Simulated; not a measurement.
Consider AlH3 (R-3c).

The structure is trigonal, space group R-3c (No. 167). The conventional cell has a = 4.449 Å, b = 4.449 Å, c = 11.804 Å, α = 90.00°, β = 90.00°, γ = 120.00°. Al has 6 H at 1.72 Å nearest. Nearest to H lie 2 Al at 1.72 Å. Farther neighbours are not listed.

```xyz
8
Lattice="2.2247 1.2844 3.9346 -2.2247 1.2844 3.9346 0.0000 -2.5688 3.9346" Properties=species:S:1:pos:R:3 pbc="T T T"
Al    0.0000    0.0000    0.0000
Al    0.0000    0.0000    5.9019
H     0.5695    1.2844    6.8855
H    -1.3971   -0.1490    6.8855
H     0.8276   -1.1354    6.8855
H    -0.5695   -1.2844    4.9182
H     1.3971    0.1490    4.9182
H    -0.8276    1.1354    4.9182
```

The cell and positions come from the Crystallography Open Database and are kept as given unless a step says otherwise. PAW set soft_2, made with PBE.

Gaps computed with an electronic-structure code without a self-energy: PBE 2.29 eV, r2SCAN 2.94 eV, HSE06 3.39 eV, PBE0 4.12 eV and DDH-PBE0 3.92 eV.

Q: What gap should G0W0 on PBE give (4×4×4 mesh, 433 empty bands, screening to 200 eV, default PAW files)?

About 4.45 eV: on its mesh the run moves the gap from 2.30 eV by +2.14 eV. A band edge moves to another state on the way. Among the scalar-relativistic levels given, PBE0 is nearest (−0.33 eV). Bands and cutoff are finite, so the gap is not at the basis limit. The miss can reach some tenths of an eV and take either sign; the mesh is an error of its own.

Measured cost of this study's runs, whether or not they are used above (AlH3, 8 atoms), all on 1 × NVIDIA H100 80GB HBM3 (shared by up to 3 runs) with 3 threads of AMD EPYC 7R13 (Zen 3), shared host:

| run | level | k-mesh | cutoff | empty bands | screening cutoff | frequencies | wall time |
| --- | --- | --- | --- | --- | --- | --- | --- |
| SCF and bands | PBE | 6×6×6 | 420 eV | – | – | – | 6 s |
| G0W0 | PBE | 4×4×4 | 420 eV | 433 | 200 eV | contour deformation | 14 s |
| SCF and bands | HSE06 | 4×4×4 | 420 eV | – | – | – | 24 s |
| SCF and bands | r2SCAN | 6×6×6 | 500 eV | – | – | – | 9.6 s |
| SCF and bands | PBE0 | 4×4×4 | 420 eV | – | – | – | 7.8 s |
| SCF and bands | dielectric-dependent PBE0 | 4×4×4 | 420 eV | – | – | – | 20 s |

[Paths, hosts, dates, memory and timing lines, banners, echoed tables and standing remarks are left out of the program output.]

[Logs are printed without paths, hosts, clocks, repeated set-up lines and the standing remarks that a program may print on its own settings, such as how far it seeks lower states.]

[Runs of the session that timed out or met a known fault of the program may be left out.]

[Cells called generated may have been cut or substituted from an entry of the Crystallography Open Database or the Materials Project.]

[Hosts, paths, dates, database ids (printed as entryN), source tags and the programs' standing remarks are cut or masked in the printed files.]
